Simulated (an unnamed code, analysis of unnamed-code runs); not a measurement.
## Preparing Li9S3N (Pm-3m) as a host crystal

Aim: the runs on the perfect crystal Li9S3N (Pm-3m) that a defect calculation needs first.

Calculated with the unnamed code; plane-wave PAW DFT, PBEsol; single point of the host's primitive cell on a dense mesh, in the first sound run; inputs show where later runs differ.

### 1. The structure

It takes space group Pm-3m (No. 221, cubic). The conventional cell has a = 5.455 Å, b = 5.455 Å, c = 5.455 Å, α = 90.00°, β = 90.00°, γ = 90.00°. Nearest to Li lie 1 N at 2.05 Å and 3 Li at 2.37 Å and 3 S at 2.48 Å. Li has 8 Li at 2.67 Å and 6 S at 2.73 Å nearest. Nearest to S lie 10 Li at 2.48 to 2.73 Å. Nearest to N lie 8 Li at 2.05 Å. Farther neighbours and most contacts between anions are not listed.

### 2. Primitive cell on a dense mesh

A dense mesh gives the host's converged energy, against which the supercell's sampling is tested.

Contents of dense/input.yaml:

```yaml
crystal:
  lattice:
    - [5.4547280184, 0.0, 0.0]
    - [0.0, 5.4547280184, 0.0]
    - [0.0, 0.0, 5.4547280184]
  atoms:
    - { symbol: Li, position: [0.7830372633, 0.2169627367, 0.7830372633] }
    - { symbol: Li, position: [0.2169627367, 0.2169627367, 0.2169627367] }
    - { symbol: Li, position: [0.7830372633, 0.7830372633, 0.7830372633] }
    - { symbol: Li, position: [0.2169627367, 0.7830372633, 0.2169627367] }
    - { symbol: Li, position: [0.7830372633, 0.2169627367, 0.2169627367] }
    - { symbol: Li, position: [0.7830372633, 0.7830372633, 0.2169627367] }
    - { symbol: Li, position: [0.5, 0.5, 0.5] }
    - { symbol: Li, position: [0.2169627367, 0.7830372633, 0.7830372633] }
    - { symbol: Li, position: [0.2169627367, 0.2169627367, 0.7830372633] }
    - { symbol: S, position: [0.5, 0.5, 0.0] }
    - { symbol: S, position: [0.0, 0.5, 0.5] }
    - { symbol: S, position: [0.5, 0.0, 0.5] }
    - { symbol: "N", position: [0.0, 0.0, 0.0] }
basis:
  ecutwfc: 420
  xc_grid: 2
hamiltonian:
  xc: pbesol
kpoints:
  mp_grid: { grid: [5, 5, 5] }
scf:
  occupations: { method: fermi_dirac, width: 0.01 }
  max_iter: 80
```

The run is started by

```sh
$ dft run input.yaml --threads 4 --pin off --max-ram 7536MiB --backend cpu --events-out ev --progress --plain --runs-dir out
```

Numbers of over 12 decimals in the logs are rounded to 6 here.

What it wrote:

```text
Engine: dft, x86_64-unknown-linux-gnu
Pseudopotentials: kind: paw
Pseudopotential: Li, paw, valence charge 3, recommended cutoff 420 eV (normal), Li.paw
Pseudopotential: S, paw, valence charge 6, recommended cutoff 420 eV (normal), S.paw
Pseudopotential: N, paw, valence charge 5, recommended cutoff 420 eV (normal), N.paw
Functional definition: PBEsol
  exchange = pbesol_x
  correlation = pbesol_c
Crystal: 13 atoms, lattice volume = 162.300 Å³
Basis set: ecut = 420 eV, 3191 PW (Γ), exchange–correlation on 80×80×80 points (8 copies of the dense FFT grid, shifted against one another)
Bands: 38, of which v1, the nominal top of the filled ones, is band 25 counted from 1 (24 counted from 0)
Symmetry: 48 space group operations
Space group: Pm-3m (ITA 221), of the structure as read, at distance tolerance 5.5e-5 Å
k-points: 10 of 125
Non-local potential: Li, projectors of the file, l = 0: 3, l = 1: 2, l = 2: 1
Non-local potential: S, projectors of the file, l = 0: 2, l = 1: 2, l = 2: 2
Non-local potential: N, projectors of the file, l = 0: 2, l = 1: 2, l = 2: 1
PAW form: soft (Blöchl's): semilocal exchange-correlation on the pseudo side does not see the compensation charge
PAW frozen core: S, regenerated for the run's functional, and the local potential with it (the file was generated under x = pbe(κ = 0.804, μ = 0.219515), c = pbe(β = 0.066725))
PAW frozen core: N, regenerated for the run's functional, and the local potential with it (the file was generated under x = pbe(κ = 0.804, μ = 0.219515), c = pbe(β = 0.066725))
PAW one-centre angular grid: Li, 110 points (default); XC on 64 Gauss nodes
PAW one-centre angular grid: S, 110 points (default); XC on 64 Gauss nodes
PAW one-centre angular grid: N, 110 points (default); XC on 64 Gauss nodes
Initial density: superposition of atomic densities (neutral atoms: chi_scale 0, normalization atom), corrected by the library's trained network
Initial wavefunctions: pseudopotential atomic-orbital guess
Functional: x = pbesol(κ = 0.804, μ = 0.123457), c = pbesol(β = 0.046)
SCF iter   1: F=—  HF=-4874.027602 eV  |F-HF|=—  |Δ(HF+E_count)|=         —  Δρ=5.75e-3  dr2=7.21e-2  ethr=1.77e-3  ⟨swp⟩=8.9  Hψ=2112  notcnv=0  defer=4
preconditioner: auto → Resta (q_TF=auto, 2.242 Å⁻¹)  ε∞=3.5  [insulator: Δε(μ)=2.255 eV  Ē_g=10.339 eV  σ=0.010 eV  W_gap=1.00  n_scr=26 (ndim 8)  ℏωp=16.5 eV  f_vac=0.000  D(μ)=0.00/eV (n_scr^D=0)  ε∞_Penn≈3.5]
SCF iter   2: F=—  HF=-4874.007653 eV  |F-HF|=—  |Δ(HF+E_count)|=   1.99e-2  Δρ=2.21e-3  dr2=1.22e-2  ethr=1.44e-4  ⟨swp⟩=2.0  Hψ=527  notcnv=0  defer=65
SCF iter   3: F=—  HF=-4874.003948 eV  |F-HF|=—  |Δ(HF+E_count)|=   3.70e-3  Δρ=4.28e-4  dr2=4.78e-4  ethr=2.43e-5  ⟨swp⟩=2.0  Hψ=465  notcnv=0  defer=13
automatic band count: iteration 3 solves 31 bands in place of 38: the levels show a gap, and the empty bands left out lie too high to hold charge; the band table lists the bands solved (type scf.n_extra_bands for more)
SCF iter   4: F=—  HF=-4874.003857 eV  |F-HF|=—  |Δ(HF+E_count)|=   9.14e-5  Δρ=8.03e-5  dr2=2.10e-5  ethr=9.56e-7  ⟨swp⟩=2.2  Hψ=461  notcnv=0  defer=13
SCF iter   5: F=—  HF=-4874.003882 eV  |F-HF|=—  |Δ(HF+E_count)|=   2.48e-5  Δρ=1.66e-5  dr2=6.30e-7  ethr=4.19e-8  ⟨swp⟩=2.0  Hψ=517  notcnv=0  defer=13
SCF iter   6: F=-4874.003882 eV  HF=-4874.003882 eV  |F-HF|=1.38e-9  |Δ(HF+E_count)|=   8.61e-9  Δρ=2.18e-6  dr2=6.52e-9  ethr=3.25e-10  ⟨swp⟩=3.0  Hψ=664  notcnv=0
SCF 1 converged in 6 iterations: F = -4874.003882 eV  dr2 = 6.52e-9
  greatest PAW one-centre occupation: 1.000 electrons in one spin orbital (limit 2), on the Li atom at site 8 (counted from 0), in its partial waves of l = 0
SCF converged after 6 iterations
Free energy (F): -4874.003882 eV
Harris-Foulkes:  -4874.003882 eV  (|F-HF|=1.38e-9)
Internal energy: -4874.003882 eV  (E = F + TS)
E sigma→0 (E₀):  -4874.003882 eV
Fermi energy:    4.869854 eV
--- Per-component energies (eV) ---
  E_band       = -743.187391
  E_kinetic    = 656.770340
  E_local      = -1589.579361  (includes V_loc(G=0)·N_el)
  E_nonlocal   = -166.897357
  E_hartree    = 483.298009
  E_xc         = -450.125751
  E_vxc        = -471.044491  (∫ρ·V_xc dr)
  E_paw        = -2051.347200  (= ΣΔE_a)
  E_vpaw       = -139.033575  (= ΣTr[D̂ρ^β])
  E_aug_tail   = 0.000258  (compensation charges beyond the density's cutoff)
  E_ewald      = -1756.336767
  E_core_change = 0.213947  (= ΣΔE_core)
  E_smearing   = -0.000000  (= −TS)
  E_closure    = 0.000000  (closes the sum)
  Σ components = -4874.003882   (vs F -4874.003882, Δ=0.00e0)
```

Wall time 0.74 s (4 threads of Intel Xeon Platinum 8488C (Sapphire Rapids), shared host); peak memory 0.54 GiB; 2.5 s of CPU time.

### 3. Self-consistent run

This step: plane-wave PAW DFT, PBEsol; single point of the defect-free supercell, a test of its k-points (unnamed code).

System of this step: Li9S3N (Pm-3m). The cell holds 52 atoms: 36 Li, 12 S and 4 N. Its edges and angles: a = 9.448 Å, b = 9.448 Å, c = 9.448 Å, α = 109.5°, β = 109.5°, γ = 109.5°.

Contents of pristine.sampling/input.yaml:

```yaml
crystal:
  lattice:
    - [-5.4547280184, 5.4547280184, 5.4547280184]
    - [5.4547280184, -5.4547280184, 5.4547280184]
    - [5.4547280184, 5.4547280184, -5.4547280184]
  atoms:
    - { symbol: Li, position: [0.0, 0.2830372633, 0.5] }
    - { symbol: Li, position: [0.0, 0.7830372633, 0.0] }
    - { symbol: Li, position: [0.5, 0.2830372633, 0.0] }
    - { symbol: Li, position: [0.5, 0.7830372633, 0.5] }
    - { symbol: Li, position: [0.2169627367, 0.2169627367, 0.2169627367] }
    - { symbol: Li, position: [0.2169627367, 0.7169627367, 0.7169627367] }
    - { symbol: Li, position: [0.7169627367, 0.2169627367, 0.7169627367] }
    - { symbol: Li, position: [0.7169627367, 0.7169627367, 0.2169627367] }
    - { symbol: Li, position: [0.2830372633, 0.2830372633, 0.7830372633] }
    - { symbol: Li, position: [0.2830372633, 0.7830372633, 0.2830372633] }
    - { symbol: Li, position: [0.7830372633, 0.2830372633, 0.2830372633] }
    - { symbol: Li, position: [0.7830372633, 0.7830372633, 0.7830372633] }
    - { symbol: Li, position: [0.0, 0.2169627367, 0.0] }
    - { symbol: Li, position: [0.0, 0.7169627367, 0.5] }
    - { symbol: Li, position: [0.5, 0.2169627367, 0.5] }
    - { symbol: Li, position: [0.5, 0.7169627367, 0.0] }
    - { symbol: Li, position: [0.2169627367, 0.0, 0.0] }
    - { symbol: Li, position: [0.2169627367, 0.5, 0.5] }
    - { symbol: Li, position: [0.7169627367, 0.0, 0.5] }
    - { symbol: Li, position: [0.7169627367, 0.5, 0.0] }
    - { symbol: Li, position: [0.0, 0.0, 0.7830372633] }
    - { symbol: Li, position: [0.0, 0.5, 0.2830372633] }
    - { symbol: Li, position: [0.5, 0.0, 0.2830372633] }
    - { symbol: Li, position: [0.5, 0.5, 0.7830372633] }
    - { symbol: Li, position: [0.0, 0.0, 0.5] }
    - { symbol: Li, position: [0.0, 0.5, 0.0] }
    - { symbol: Li, position: [0.5, 0.0, 0.0] }
    - { symbol: Li, position: [0.5, 0.5, 0.5] }
    - { symbol: Li, position: [0.2830372633, 0.0, 0.5] }
    - { symbol: Li, position: [0.2830372633, 0.5, 0.0] }
    - { symbol: Li, position: [0.7830372633, 0.0, 0.0] }
    - { symbol: Li, position: [0.7830372633, 0.5, 0.5] }
    - { symbol: Li, position: [0.0, 0.0, 0.2169627367] }
    - { symbol: Li, position: [0.0, 0.5, 0.7169627367] }
    - { symbol: Li, position: [0.5, 0.0, 0.7169627367] }
    - { symbol: Li, position: [0.5, 0.5, 0.2169627367] }
    - { symbol: S, position: [0.25, 0.25, 0.5] }
    - { symbol: S, position: [0.25, 0.75, 0.0] }
    - { symbol: S, position: [0.75, 0.25, 0.0] }
    - { symbol: S, position: [0.75, 0.75, 0.5] }
    - { symbol: S, position: [0.0, 0.25, 0.75] }
    - { symbol: S, position: [0.0, 0.75, 0.25] }
    - { symbol: S, position: [0.5, 0.25, 0.25] }
    - { symbol: S, position: [0.5, 0.75, 0.75] }
    - { symbol: S, position: [0.25, 0.0, 0.75] }
    - { symbol: S, position: [0.25, 0.5, 0.25] }
    - { symbol: S, position: [0.75, 0.0, 0.25] }
    - { symbol: S, position: [0.75, 0.5, 0.75] }
    - { symbol: "N", position: [0.0, 0.0, 0.0] }
    - { symbol: "N", position: [0.0, 0.5, 0.5] }
    - { symbol: "N", position: [0.5, 0.0, 0.5] }
    - { symbol: "N", position: [0.5, 0.5, 0.0] }
basis:
  ecutwfc: 420
  xc_grid: 2
hamiltonian:
  xc: pbesol
kpoints:
  mp_grid: { grid: [1, 1, 1] }
scf:
  occupations: { method: fermi_dirac, width: 0.01 }
  max_iter: 80
```

What it wrote:

```text
[...]
Crystal: 52 atoms, lattice volume = 649.201 Å³
Basis set: ecut = 420 eV, 12695 PW (Γ), exchange–correlation on 128×128×128 points (8 copies of the dense FFT grid, shifted against one another)
Bands: 152, of which v1, the nominal top of the filled ones, is band 100 counted from 1 (99 counted from 0)
Symmetry: 192 space group operations
[...]
k-points: 1
[...]
SCF iter   1: F=—  HF=-19495.104892 eV  |F-HF|=—  |Δ(HF+E_count)|=         —  Δρ=4.16e-3  dr2=1.24e-1  ethr=1.77e-3  ⟨swp⟩=6.0  Hψ=667  notcnv=0  defer=17
[...]
SCF iter   7: F=-19495.042726 eV  HF=-19495.042726 eV  |F-HF|=1.86e-8  |Δ(HF+E_count)|=   1.49e-7  Δρ=1.32e-6  dr2=2.53e-8  ethr=3.25e-10  ⟨swp⟩=2.0  Hψ=220  notcnv=0
SCF 1 converged in 7 iterations: F = -19495.042726 eV  dr2 = 2.53e-8
[...]
SCF converged after 7 iterations
Free energy (F): -19495.042726 eV
[...]
Internal energy: -19495.042726 eV  (E = F + TS)
E sigma→0 (E₀):  -19495.042726 eV
Fermi energy:    4.890635 eV
[...]
```

The job ended after 1.2 s (4 threads; peak memory 0.71 GiB; 3.9 s of CPU time).

This step gave:

| Item | Value |
| --- | --- |
| energy over dense mesh | 0.01871 eV/atom |

### 4. Defect free supercell relaxed from its symmetric sites

This cell, the one that will hold the defects, is built from the relaxed host. Its coarser k-points can move the atoms a little, so it is relaxed from the symmetric sites, as the reference for the test of stability.

This step: plane-wave PAW DFT, PBEsol; relaxation of the defect-free supercell from its symmetric sites (unnamed code).

pristine.symmetric/input.yaml, as its differences from pristine.sampling/input.yaml of step 3:

```diff
@@ -68 +68,12 @@
   max_iter: 80
+output:
+  forces: true
+relax:
+  f_tol: 0.01
+  max_steps: 60
+  escape_saddle: false
+checkpoint:
+  write: "../pristine.symmetric.run"
+  compress: false
+  write_wavefunctions: false
+  write_every: 100000
```

What it wrote:

```text
[... repeated set-up lines and file paths are left out, and long positions are rounded to six places ...]
[...]
Crystal: 52 atoms, lattice volume = 649.201 Å³
Basis set: ecut = 420 eV, 12695 PW (Γ), exchange–correlation on 128×128×128 points (8 copies of the dense FFT grid, shifted against one another)
Bands: 152, of which v1, the nominal top of the filled ones, is band 100 counted from 1 (99 counted from 0)
Symmetry: 192 space group operations
[...]
k-points: 1
[...]
SCF iter   1: F=—  HF=-19495.104910 eV  |F-HF|=—  |Δ(HF+E_count)|=         —  Δρ=4.16e-3  dr2=1.24e-1  ethr=1.77e-3  ⟨swp⟩=6.0  Hψ=667  notcnv=0  defer=17
[...]
SCF iter   6: F=-19495.042725 eV  HF=-19495.042726 eV  |F-HF|=4.49e-7  |Δ(HF+E_count)|=   8.63e-6  Δρ=6.48e-6  dr2=7.09e-7  ethr=1.25e-9  ⟨swp⟩=3.0  Hψ=415  notcnv=0
SCF 1 converged in 6 iterations: F = -19495.042725 eV  dr2 = 7.09e-7
[...]
relax step   1: F+E_penalty+E_count = -19495.04272548 eV  Δ(F+E_penalty+E_count) = +0.000e0 eV  max|allowed force component| = 3.832e-3 eV/Å  Δτ_max = 0.0000 Å  (6 SCF iters, dr2 threshold 2.50e-6 eV, accepted)
[...]
iter 1 solved again at ethr=3.51e-10 eV; its pass at ethr=3.10e-3 eV (dr2=7.03e-7 eV) is discarded
[...]
SCF iter   6: F=-19495.042726 eV  HF=-19495.042726 eV  |F-HF|=7.28e-12  |Δ(HF+E_count)|=  7.28e-12  Δρ=7.54e-9  dr2=4.81e-13  ethr=1.00e-12  ⟨swp⟩=1.0  Hψ=260  notcnv=0
SCF 2 converged in 6 iterations: F = -19495.042726 eV  dr2 = 4.81e-13
relax step   2: F+E_penalty+E_count = -19495.04272580 eV  Δ(F+E_penalty+E_count) = -3.244e-7 eV  max|allowed force component| = 3.749e-3 eV/Å  Δτ_max = 0.0000 Å  (6 SCF iters, accepted)
SCF converged after 6 iterations
Free energy (F): -19495.042726 eV
[...]
Internal energy: -19495.042726 eV  (E = F + TS)
E sigma→0 (E₀):  -19495.042726 eV
Fermi energy:    4.890616 eV
[...]
--- Forces (eV/Å), atoms counted from 1 ---
  atom   1  Li    -0.00374873     0.00374873    -0.00374873
  atom   2  Li    -0.00374873     0.00374873    -0.00374873
  atom   3  Li    -0.00374873     0.00374873    -0.00374873
  atom   4  Li    -0.00374873     0.00374873    -0.00374873
  atom   5  Li     0.00374873     0.00374873     0.00374873
  atom   6  Li     0.00374873     0.00374873     0.00374873
  atom   7  Li     0.00374873     0.00374873     0.00374873
  atom   8  Li     0.00374873     0.00374873     0.00374873
  atom   9  Li    -0.00374873    -0.00374873    -0.00374873
  atom  10  Li    -0.00374873    -0.00374873    -0.00374873
  atom  11  Li    -0.00374873    -0.00374873    -0.00374873
  atom  12  Li    -0.00374873    -0.00374873    -0.00374873
  atom  13  Li     0.00374873    -0.00374873     0.00374873
  atom  14  Li     0.00374873    -0.00374873     0.00374873
  atom  15  Li     0.00374873    -0.00374873     0.00374873
  atom  16  Li     0.00374873    -0.00374873     0.00374873
  atom  17  Li    -0.00374873     0.00374873     0.00374873
  atom  18  Li    -0.00374873     0.00374873     0.00374873
  atom  19  Li    -0.00374873     0.00374873     0.00374873
  atom  20  Li    -0.00374873     0.00374873     0.00374873
  atom  21  Li    -0.00374873    -0.00374873     0.00374873
  atom  22  Li    -0.00374873    -0.00374873     0.00374873
  atom  23  Li    -0.00374873    -0.00374873     0.00374873
  atom  24  Li    -0.00374873    -0.00374873     0.00374873
  atom  25  Li    -0.00000000     0.00000000    -0.00000000
  atom  26  Li    -0.00000000     0.00000000     0.00000000
  atom  27  Li    -0.00000000     0.00000000     0.00000000
  atom  28  Li    -0.00000000    -0.00000000     0.00000000
  atom  29  Li     0.00374873    -0.00374873    -0.00374873
  atom  30  Li     0.00374873    -0.00374873    -0.00374873
  atom  31  Li     0.00374873    -0.00374873    -0.00374873
  atom  32  Li     0.00374873    -0.00374873    -0.00374873
  atom  33  Li     0.00374873     0.00374873    -0.00374873
  atom  34  Li     0.00374873     0.00374873    -0.00374873
  atom  35  Li     0.00374873     0.00374873    -0.00374873
  atom  36  Li     0.00374873     0.00374873    -0.00374873
  atom  37  S      0.00000000     0.00000000    -0.00000000
  atom  38  S      0.00000000     0.00000000     0.00000000
  atom  39  S      0.00000000     0.00000000    -0.00000000
  atom  40  S      0.00000000     0.00000000    -0.00000000
  atom  41  S      0.00000000     0.00000000     0.00000000
  atom  42  S      0.00000000    -0.00000000    -0.00000000
  atom  43  S      0.00000000    -0.00000000    -0.00000000
  atom  44  S      0.00000000    -0.00000000     0.00000000
  atom  45  S      0.00000000    -0.00000000    -0.00000000
  atom  46  S      0.00000000    -0.00000000     0.00000000
  atom  47  S      0.00000000    -0.00000000     0.00000000
  atom  48  S      0.00000000    -0.00000000     0.00000000
  atom  49  N     -0.00000000    -0.00000000     0.00000000
  atom  50  N     -0.00000000    -0.00000000     0.00000000
  atom  51  N     -0.00000000    -0.00000000     0.00000000
  atom  52  N     -0.00000000     0.00000000     0.00000000
  max |Σ_I F_I| component: 6.07e-18 eV/Å
--- Relaxed structure (2 steps of the walk, 2 accepted, 0 SCFs on fresh bases) ---
  F+E_penalty+E_count = -19495.04272580 eV   max|allowed force component| = 3.749e-3 eV/Å
  atoms:
    - { symbol: Li, position: [0.0, 0.283037, 0.500000] }
    - { symbol: Li, position: [0.0, 0.783037, 0.0] }
    - { symbol: Li, position: [0.500000, 0.283037, 0.0] }
    - { symbol: Li, position: [0.5, 0.783037, 0.5] }
    - { symbol: Li, position: [0.216963, 0.216963, 0.216963] }
    - { symbol: Li, position: [0.2169627367, 0.7169627367, 0.7169627367] }
    - { symbol: Li, position: [0.7169627367, 0.2169627367, 0.7169627367] }
    - { symbol: Li, position: [0.7169627367, 0.7169627367, 0.216963] }
    - { symbol: Li, position: [0.2830372633, 0.2830372633, 0.783037] }
    - { symbol: Li, position: [0.2830372633, 0.783037, 0.2830372633] }
    - { symbol: Li, position: [0.783037, 0.2830372633, 0.2830372633] }
    - { symbol: Li, position: [0.783037, 0.783037, 0.783037] }
    - { symbol: Li, position: [0.0, 0.216963, 0.0] }
    - { symbol: Li, position: [0.0, 0.7169627367, 0.5] }
    - { symbol: Li, position: [0.500000, 0.216963, 0.500000] }
    - { symbol: Li, position: [0.5, 0.7169627367, 0.0] }
    - { symbol: Li, position: [0.216963, 0.0, 0.0] }
    - { symbol: Li, position: [0.216963, 0.500000, 0.500000] }
    - { symbol: Li, position: [0.7169627367, 0.0, 0.5] }
    - { symbol: Li, position: [0.7169627367, 0.5, 0.0] }
    - { symbol: Li, position: [0.0, 0.0, 0.783037] }
    - { symbol: Li, position: [0.0, 0.500000, 0.283037] }
    - { symbol: Li, position: [0.500000, 0.0, 0.283037] }
    - { symbol: Li, position: [0.5, 0.5, 0.783037] }
    - { symbol: Li, position: [0.0, 0.0, 0.5] }
    - { symbol: Li, position: [0.0, 0.5, 0.0] }
    - { symbol: Li, position: [0.5, 0.0, 0.0] }
    - { symbol: Li, position: [0.5, 0.5, 0.5] }
    - { symbol: Li, position: [0.283037, 0.0, 0.500000] }
    - { symbol: Li, position: [0.283037, 0.500000, 0.0] }
    - { symbol: Li, position: [0.783037, 0.0, 0.0] }
    - { symbol: Li, position: [0.783037, 0.5, 0.5] }
    - { symbol: Li, position: [0.0, 0.0, 0.216963] }
    - { symbol: Li, position: [0.0, 0.5, 0.7169627367] }
    - { symbol: Li, position: [0.5, 0.0, 0.7169627367] }
    - { symbol: Li, position: [0.500000, 0.500000, 0.216963] }
    - { symbol: S, position: [0.25, 0.25, 0.5] }
    - { symbol: S, position: [0.25, 0.75, 0.0] }
    - { symbol: S, position: [0.75, 0.25, 0.0] }
    - { symbol: S, position: [0.75, 0.75, 0.5] }
    - { symbol: S, position: [0.0, 0.25, 0.75] }
    - { symbol: S, position: [0.0, 0.75, 0.25] }
    - { symbol: S, position: [0.5, 0.250000, 0.25] }
    - { symbol: S, position: [0.5, 0.75, 0.75] }
    - { symbol: S, position: [0.25, 0.0, 0.75] }
    - { symbol: S, position: [0.250000, 0.5, 0.25] }
    - { symbol: S, position: [0.75, 0.0, 0.25] }
    - { symbol: S, position: [0.75, 0.5, 0.75] }
    - { symbol: N, position: [0.0, 0.0, 0.0] }
    - { symbol: N, position: [0.0, 0.5, 0.5] }
    - { symbol: N, position: [0.5, 0.0, 0.5] }
    - { symbol: N, position: [0.5, 0.5, 0.0] }
```

It took 2.4 s on 4 threads; peak memory 0.74 GiB.

Hardly anything moved in the relaxation; the energy changed by under 0.2 meV an atom.

(Continued in part 2 of 2.)

[Logs are printed without paths, hosts, clocks, repeated set-up lines and the standing remarks that a program may print on its own settings, such as how far it seeks lower states.]

[Hosts, paths, dates, database ids (printed as entryN), source tags and the programs' standing remarks are cut or masked in the printed files.]

[Runs of the host that timed out are not shown.]

[For some hosts the program warned that the k-mesh of the response run may be too coarse for force constants and the static dielectric constant; such warnings are not always shown.]
